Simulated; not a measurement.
## Optical response of EuO

Wanted: where EuO starts to absorb, how strongly, and its refractive index.

Method: DFT, PBE+U, plane-wave PAW, default files, scalar-relativistic, independent-particle optical response without local fields.

## Step 1: Set-up

It takes space group Fm-3m (No. 225, cubic). Conventional cell: a = 5.144 Å, b = 5.144 Å, c = 5.144 Å, α = 90.00°, β = 90.00°, γ = 90.00°. Nearest to Eu lie 6 O at 2.57 Å. O has 6 Eu at 2.57 Å nearest. Farther neighbours and most contacts between anions are not listed.

## Step 2: Ground state and bands

The self-consistent density comes first; it also tells whether there is a gap, which decides the occupations and the need for a Drude term.

This step: DFT, PBE+U, plane-wave PAW, default files, scalar-relativistic, ground state.

File input.yaml:

```yaml
crystal:
  lattice:
    - [0.0, 2.57195, 2.57195]
    - [2.57195, 0.0, 2.57195]
    - [2.57195, 2.57195, 0.0]
  atoms:
    - { symbol: Eu, position: [0.0, 0.0, 0.0], spin: 7.0 }
    - { symbol: O, position: [0.5, 0.5, 0.5] }
magnetization:
  spin_polarized: true
kpoints:
  mp_grid: { grid: [8, 8, 8] }
  band_path:
    path:
      - [[0.0, 0.0, 0.0], [0.5, 0.0, 0.5], [0.5, 0.25, 0.75], [0.375, 0.375, 0.75], [0.0, 0.0, 0.0], [0.5, 0.5, 0.5], [0.625, 0.25, 0.625], [0.5, 0.25, 0.75], [0.5, 0.5, 0.5], [0.375, 0.375, 0.75]]
      - [[0.625, 0.25, 0.625], [0.5, 0.0, 0.5]]
    npoints: 7
scf:
  occupations: { method: fermi_dirac, width: 0.05 }
  n_extra_bands: 10
hamiltonian:
  xc: pbe
  pseudopotentials: { kind: paw }
  hubbard: [{ species: Eu, l: f, u_eff: 6 }]
output:
  forces: true
  stress: true
  populations: true
  write_bands: true
  write_density: true
  write_potential: true
  elf: true
  volumetric_format: npy
```

Started as:

```console
dft run input.yaml --threads 4 --pin off --max-ram 8192MiB --backend cpu --events-out ev --progress --plain --runs-dir out
```

Numbers of over 12 decimals in the logs are rounded to 6 here.

What it wrote:

```text
Eu: projections on atomic orbitals take those of the free atom [Kr 4d10] 4f7 5s2 5p6 5d0 6s2, of charge +0.00 (hamiltonian.pseudopotentials.projection_atoms); the dataset's partial waves leave at most 1.0e-3 of an orbital's norm unspanned inside its sphere
O: projections on atomic orbitals take those of the free atom [He] 2s2 2p4, of charge +0.00 (hamiltonian.pseudopotentials.projection_atoms); the dataset's partial waves leave at most 1.9e-8 of an orbital's norm unspanned inside its sphere
scf.n_extra_bands = 10 over 12 filled bands (N_el = 23.0): the run solves 22 bands
Engine: dft, aarch64-unknown-linux-gnu
Pseudopotentials: kind: paw
Pseudopotential: Eu, paw, valence charge 17, recommended cutoff 420 eV (normal), Eu.paw
Pseudopotential: O, paw, valence charge 6, recommended cutoff 420 eV (normal), O.paw
Functional definition: PBE
  parameter kappa = 0.804
  parameter beta = 0.066725
  exchange = pbe_x(kappa = kappa, mu = beta*pi^2/3)
  correlation = pbe_c(beta = beta)
Crystal: 2 atoms, lattice volume = 34.027 Å³
Basis set: ecut = 420 eV, 645 PW (Γ), exchange–correlation on 50×50×50 points (8 copies of the dense FFT grid, shifted against one another)
Bands: 22, of which v1, the nominal top of the filled ones, is band 12 counted from 1 (11 counted from 0)
Symmetry: 48 space group operations
Space group: Fm-3m (ITA 225), of the structure as read, at distance tolerance 3.2e-5 Å
Magnetic group: BNS 225.116 (UNI 1618), of the structure as read, at distance tolerance 3.2e-5 Å
k-points: 29 of 512
Non-local potential: Eu, projectors of the file, l = 0: 3, l = 1: 2, l = 2: 2, l = 3: 3
Non-local potential: O, projectors of the file, l = 0: 2, l = 1: 2, l = 2: 1
PAW form: soft (Blöchl's): semilocal exchange-correlation on the pseudo side does not see the compensation charge
PAW one-centre angular grid: Eu, 590 points (default); XC on 64 Gauss nodes
PAW one-centre angular grid: O, 110 points (default); XC on 64 Gauss nodes
Initial density: superposition of atomic densities (chi_scale 0.1, normalization cell)
Initial wavefunctions: pseudopotential atomic-orbital guess
Functional: x = pbe(κ = 0.804, μ = 0.219515), c = pbe(β = 0.066725)
SCF iter   1: F=—  HF=-9336.146616 eV  |F-HF|=—  |Δ(HF+E_count)|=         —  Δρ=7.83e-2 (↑7.83e-2 ↓7.15e-2)  dr2=6.33e0  dr2_m=4.31e-1  M=6.987 μB ∫|m|=7.043 μB  β_m=0.30  ethr=3.10e-3  ⟨swp⟩=5.7  Hψ=5520  notcnv=0  defer=8
preconditioner: auto → none  [insulator: Δε(μ)=0.224 eV  Ē_g=16.793 eV  σ=0.050 eV  W_gap=0.55  n_scr=14 (ndim 8)  ℏωp=29.2 eV  f_vac=0.000  D(μ)=0.17/eV (n_scr^D=0)  ε∞_Penn≈4.0]
SCF iter   2: F=—  HF=-9335.383758 eV  |F-HF|=—  |Δ(HF+E_count)|=   7.63e-1  Δρ=4.20e-2 (↑4.20e-2 ↓3.06e-2)  dr2=5.24e-1  dr2_m=2.05e-1  M=6.988 μB ∫|m|=7.134 μB  β_m=0.31  ethr=3.10e-3  ⟨swp⟩=2.6  Hψ=3063  notcnv=0
SCF iter   3: F=—  HF=-9335.794669 eV  |F-HF|=—  |Δ(HF+E_count)|=   4.11e-1  Δρ=2.32e-2 (↑2.32e-2 ↓1.86e-2)  dr2=1.55e-1  dr2_m=9.60e-2  M=6.996 μB ∫|m|=7.142 μB  β_m=0.45  ethr=2.28e-3  ⟨swp⟩=3.2  Hψ=2457  notcnv=0
SCF iter   4: F=—  HF=-9336.381747 eV  |F-HF|=—  |Δ(HF+E_count)|=   5.87e-1  Δρ=1.83e-2 (↑1.83e-2 ↓4.75e-3)  dr2=9.65e-2  dr2_m=2.73e-2  M=7.000 μB ∫|m|=7.198 μB  β_m=0.43  ethr=6.72e-4  ⟨swp⟩=3.3  Hψ=2658  notcnv=0
SCF iter   5: F=—  HF=-9336.522018 eV  |F-HF|=—  |Δ(HF+E_count)|=   1.40e-1  Δρ=7.88e-3 (↑7.88e-3 ↓2.75e-3)  dr2=1.08e-2  dr2_m=7.30e-3  M=7.000 μB ∫|m|=7.209 μB  β_m=0.71  ethr=4.20e-4  ⟨swp⟩=2.7  Hψ=2678  notcnv=0
SCF iter   6: F=—  HF=-9336.554106 eV  |F-HF|=—  |Δ(HF+E_count)|=   3.21e-2  Δρ=2.07e-3 (↑2.07e-3 ↓5.03e-4)  dr2=2.64e-3  dr2_m=2.87e-4  M=7.000 μB ∫|m|=7.195 μB  β_m=0.85  ethr=4.70e-5  ⟨swp⟩=2.9  Hψ=3205  notcnv=0
SCF iter   7: F=—  HF=-9336.555128 eV  |F-HF|=—  |Δ(HF+E_count)|=   1.02e-3  Δρ=7.09e-4 (↑7.09e-4 ↓1.08e-4)  dr2=1.17e-4  dr2_m=4.59e-5  M=7.000 μB ∫|m|=7.195 μB  β_m=0.85  ethr=1.15e-5  ⟨swp⟩=2.0  Hψ=2324  notcnv=0
SCF iter   8: F=—  HF=-9336.555347 eV  |F-HF|=—  |Δ(HF+E_count)|=   2.19e-4  Δρ=2.47e-4 (↑2.47e-4 ↓2.75e-5)  dr2=1.77e-5  dr2_m=5.07e-6  M=7.000 μB ∫|m|=7.195 μB  β_m=0.93  ethr=5.08e-7  ⟨swp⟩=2.0  Hψ=2254  notcnv=0
Initial density: handed on by an earlier stage of this run
iter 1 solved again at ethr=1.25e-7 eV; its pass at ethr=4.35e-6 eV (dr2=2.87e-5 eV) is discarded
SCF iter   1: F=—  HF=-9336.555379 eV  |F-HF|=—  |Δ(HF+E_count)|=         —  Δρ=4.81e-4 (↑4.81e-4 ↓3.69e-5)  dr2=6.42e-5  dr2_m=1.87e-5  M=7.000 μB ∫|m|=7.195 μB  ethr=1.25e-7  ⟨swp⟩=2.3  Hψ=9445  notcnv=0
iteration 1: the SCF starts in the orbital order of the open f shells that the search before it chose, by its bands or by converging an SCF in each of two, with that order's moments; no other order was found more than 0.2 meV higher (one found slightly lower counts as degenerate)
preconditioner: auto → none  [insulator: Δε(μ)=0.319 eV  Ē_g=16.007 eV  σ=0.050 eV  W_gap=0.91  n_scr=14 (ndim 8)  ℏωp=29.2 eV  f_vac=0.000  D(μ)=0.01/eV (n_scr^D=0)  ε∞_Penn≈4.3]
SCF iter   2: F=—  HF=-9336.555474 eV  |F-HF|=—  |Δ(HF+E_count)|=   9.42e-5  Δρ=7.19e-4 (↑7.19e-4 ↓1.90e-4)  dr2=2.36e-4  dr2_m=2.77e-5  M=7.000 μB ∫|m|=7.195 μB  β_m=0.30  ethr=1.25e-7  ⟨swp⟩=2.3  Hψ=2374  notcnv=0
SCF iter   3: F=—  HF=-9336.555386 eV  |F-HF|=—  |Δ(HF+E_count)|=   8.79e-5  Δρ=1.11e-4 (↑1.11e-4 ↓8.96e-5)  dr2=1.11e-5  dr2_m=3.12e-7  M=7.000 μB ∫|m|=7.195 μB  β_m=0.29  ethr=1.25e-7  ⟨swp⟩=2.0  Hψ=2303  notcnv=0
SCF iter   4: F=—  HF=-9336.555384 eV  |F-HF|=—  |Δ(HF+E_count)|=   2.24e-6  Δρ=2.21e-5 (↑2.21e-5 ↓1.78e-5)  dr2=2.02e-7  dr2_m=5.60e-8  M=7.000 μB ∫|m|=7.195 μB  β_m=0.28  ethr=4.82e-8  ⟨swp⟩=2.0  Hψ=1497  notcnv=0
SCF iter   5: F=—  HF=-9336.555384 eV  |F-HF|=—  |Δ(HF+E_count)|=   5.72e-8  Δρ=2.11e-5 (↑2.11e-5 ↓1.14e-5)  dr2=4.84e-8  dr2_m=5.74e-8  M=7.000 μB ∫|m|=7.195 μB  β_m=0.64  ethr=4.35e-10  ⟨swp⟩=9.2  Hψ=7227  notcnv=0
SCF iter   6: F=-9336.555384 eV  HF=-9336.555384 eV  |F-HF|=5.43e-9  |Δ(HF+E_count)|=   1.46e-7  Δρ=4.00e-6 (↑4.00e-6 ↓3.02e-6)  dr2=1.91e-9  dr2_m=2.59e-9  M=7.000 μB ∫|m|=7.195 μB  ethr=2.10e-10  ⟨swp⟩=8.6  Hψ=7152  notcnv=0
SCF 1 converged in 6 iterations: F = -9336.555384 eV  dr2 = 1.91e-9
  greatest PAW one-centre occupation: 1.000 electrons in one spin orbital (limit 2), on the Eu atom at site 0 (counted from 0), in its partial waves of l = 0
NSCF: frozen V_eff on 72 k-points
SCF converged after 14 iterations (8 of them in the search for the orbital order of the open f shells)
Magnetization: 7.0000 μB (15.0000 up, 8.0000 down)
Absolute magnetization: 7.1948 μB (∫|ρ↑−ρ↓|, with the PAW one-centre terms)
Spin contamination: 0.0132 ħ² per cell (⟨S²⟩ above its minimum at these occupations)
Per-site moments (μB) at R_I (Å): [(6.754108, 1.060929), (-0.084311, 1.060929)]
Free energy (F): -9336.555384 eV
Harris-Foulkes:  -9336.555384 eV  (|F-HF|=5.43e-9)
Internal energy: -9336.555200 eV  (E = F + TS)
E sigma→0 (E₀):  -9336.555292 eV
Entropy (-TS):   -0.000184 eV (-0.092 meV/atom)
Fermi energy:    12.836159 eV
--- Per-component energies (eV) ---
  E_band       = 53.732024
  E_kinetic    = 528.076236
  E_local      = -1967.164216  (includes V_loc(G=0)·N_el)
  E_nonlocal   = 526.715191
  E_hartree    = 773.654872
  E_xc         = -252.527350
  E_vxc        = -299.057302  (∫ρ·V_xc dr)
  E_hubbard    = 0.217952  (on-site DFT+U / exact-exchange correction)
  E_vhub       = -20.465888  (the Hubbard potential's part of the band-sum identity)
  E_paw        = -6548.735376  (= ΣΔE_a)
  E_vpaw       = -261.684976  (= ΣTr[D̂ρ^β])
  E_aug_tail   = 0.002409  (compensation charges beyond the density's cutoff)
  E_ewald      = -2396.794917
  E_smearing   = -0.000184  (= −TS)
  E_closure    = -0.000000  (closes the sum)
  Σ components = -9336.555384   (vs F -9336.555384, Δ=0.00e0)
--- Forces (eV/Å), atoms counted from 1 ---
  atom   1  Eu    -0.00000000     0.00000000     0.00000000
  atom   2  O      0.00000000    -0.00000000    -0.00000000
  max |Σ_I F_I| component: 2.79e-29 eV/Å
--- Stress (GPa, compression-positive) ---
        1.716204      -0.000000      -0.000000
       -0.000000       1.716204       0.000000
        0.000000       0.000000       1.716204
  P = ⅓ Tr σ = 1.7162 GPa (17.162 kbar)
--- Band table (eV; the first three rows and the last of 58) ---
  k-point 0 ↑: bands = [... 8 lower, 11.4312, 11.9027, 11.9027, 11.9027, 12.6769, 12.6769, 12.6769, 13.9006, ... 6 higher]
  k-point 1 ↑: bands = [... 8 lower, 11.4545, 11.8517, 11.8517, 11.9041, 12.4142, 12.4918, 12.4918, 14.6938, ... 6 higher]
  k-point 2 ↑: bands = [... 8 lower, 11.5145, 11.7478, 11.7478, 11.9074, 12.0982, 12.1617, 12.1617, 16.0357, ... 6 higher]
  k-point 28 ↓: bands = [... 8 lower, 16.6802, 16.6802, 19.5350, 22.0649, 22.1980, 22.1980, 22.4476, 22.5132, ... 6 higher]
Occupation matrices written to <dir>
--- Löwdin populations: 2 sites ---
  site symbol       q [e]    m [muB]
     0     Eu     16.4078     7.0981
     1      O      6.5606    -0.1017
  spilling = 0.001373 (of n_electrons = 23.000000)
```

Run time: 3.5 s. Hardware: 4 threads of Arm Neoverse V2, shared host; peak memory 0.37 GiB.

The column dr2 measures how far the density is from self-consistency, as an energy; F and HF (Harris–Foulkes) agree once it is small.

Numbers from this step:

* free energy: -9336.5554 eV
* Fermi energy: 12.84 eV
* gap by band count: 0.2902 eV
* magnetization: 7.000 μB
* absolute magnetization: 7.195 μB
* site moments: 6.754, -0.08431 μB
* electrons: 23
* symmetry operations: 48
* pressure: 1.716 GPa
* volume: 34.03 Å³
* gap on the path: 0.2902 eV

There is a gap, 0.29 eV on the path, so no carriers' term is needed. The cell is left with a pressure of 1.7 GPa, as it stands unrelaxed at this level.

Both spins together. Electronic bands along the path, in eV, zero at the Fermi level; v1 is the highest filled band, c1 the lowest empty one:

| point | v4 | v3 | v2 | v1 | c1 | c2 | c3 | c4 |
| --- | --- | --- | --- | --- | --- | --- | --- | --- |
| Γ | -0.93 | -0.16 | -0.16 | -0.16 | 1.06 | 1.89 | 3.08 | 3.08 |
| 0.43 of the way | -1.04 | -0.81 | -0.37 | -0.37 | 1.74 | 2.48 | 2.77 | 3.58 |
| X | -1.06 | -0.98 | -0.39 | -0.39 | 0.13 | 1.02 | 4.83 | 5.74 |
| 0.43 of the way | -1.04 | -0.98 | -0.78 | -0.59 | 1.02 | 1.64 | 5.23 | 6.01 |
| W | -1.04 | -0.98 | -0.95 | -0.85 | 3.25 | 3.25 | 3.84 | 3.84 |
| 0.43 of the way | -1.01 | -0.98 | -0.98 | -0.80 | 2.43 | 3.01 | 4.27 | 4.90 |
| K | -1.03 | -1.01 | -0.97 | -0.72 | 1.97 | 2.57 | 5.19 | 5.84 |
| 0.43 of the way | -0.96 | -0.87 | -0.87 | -0.73 | 3.19 | 3.72 | 4.02 | 4.78 |
| Γ | -0.93 | -0.16 | -0.16 | -0.16 | 1.06 | 1.89 | 3.08 | 3.08 |
| 0.57 of the way | -0.93 | -0.80 | -0.75 | -0.75 | 3.29 | 3.83 | 4.05 | 4.63 |
| L | -0.96 | -0.96 | -0.93 | -0.92 | 3.67 | 4.33 | 5.81 | 5.81 |
| 0.57 of the way | -1.00 | -0.99 | -0.94 | -0.87 | 3.25 | 3.89 | 4.46 | 5.13 |
| U | -1.03 | -1.01 | -0.97 | -0.72 | 1.97 | 2.57 | 5.19 | 5.84 |
| 0.43 of the way | -1.01 | -1.00 | -0.97 | -0.77 | 2.23 | 2.82 | 4.60 | 5.24 |
| W | -1.04 | -0.98 | -0.95 | -0.85 | 3.25 | 3.25 | 3.84 | 3.84 |
| 0.57 of the way | -1.01 | -0.95 | -0.93 | -0.91 | 3.60 | 4.22 | 4.22 | 4.93 |
| L | -0.96 | -0.96 | -0.93 | -0.92 | 3.67 | 4.33 | 5.81 | 5.81 |
| 0.57 of the way | -1.00 | -0.99 | -0.94 | -0.87 | 3.25 | 3.89 | 4.46 | 5.13 |
| K | -1.03 | -1.01 | -0.97 | -0.72 | 1.97 | 2.57 | 5.19 | 5.84 |
| jump to U | -1.03 | -1.01 | -0.97 | -0.72 | 1.97 | 2.57 | 5.19 | 5.84 |
| 0.43 of the way | -1.05 | -0.98 | -0.79 | -0.53 | 0.93 | 1.58 | 5.26 | 6.19 |
| X | -1.06 | -0.98 | -0.39 | -0.39 | 0.13 | 1.02 | 4.83 | 5.74 |

Spin density in the ac plane of the conventional cell at fractional y = 0.000, with atoms of Eu and O within 0.2 Å of it.

Ten even steps from '0' (0 e/Å³) to '9' (14 e/Å³), each cell a mean:
```
72000000000015
10000000000001
00000000000000
00000000000000
00000000000000
00000023100000
00000179300000
00000157200000
00000011000000
00000000000000
00000000000000
00000000000000
31000000000002
93000000000017
```

Valence density in the ac plane of the conventional cell at fractional y = 0.000, with atoms of Eu and O within 0.2 Å of it. It is the smooth field of the valence electrons, not physical close to the nuclei.

Ten even steps from '_' (0 e/Å³) to '@' (13 e/Å³), each cell a mean:
```
%%==..____..--==..______::**
::..________....________..::
____________________________
____________________________
____________....____________
::..______..====::________..
++::______::%%@@==..____..==
==..______::**%%==..____..--
..________..::::..________..
____________________________
____________________________
..________________________..
==::________..::..______..==
@@==..____..==++::______::%%
```

(Continued in part 2 of 2.)

[Logs are printed without paths, hosts, clocks, repeated set-up lines and the standing remarks that a program may print on its own settings, such as how far it seeks lower states.]

[Hosts, paths, dates, database ids (printed as entryN), source tags and the programs' standing remarks are cut or masked in the printed files.]
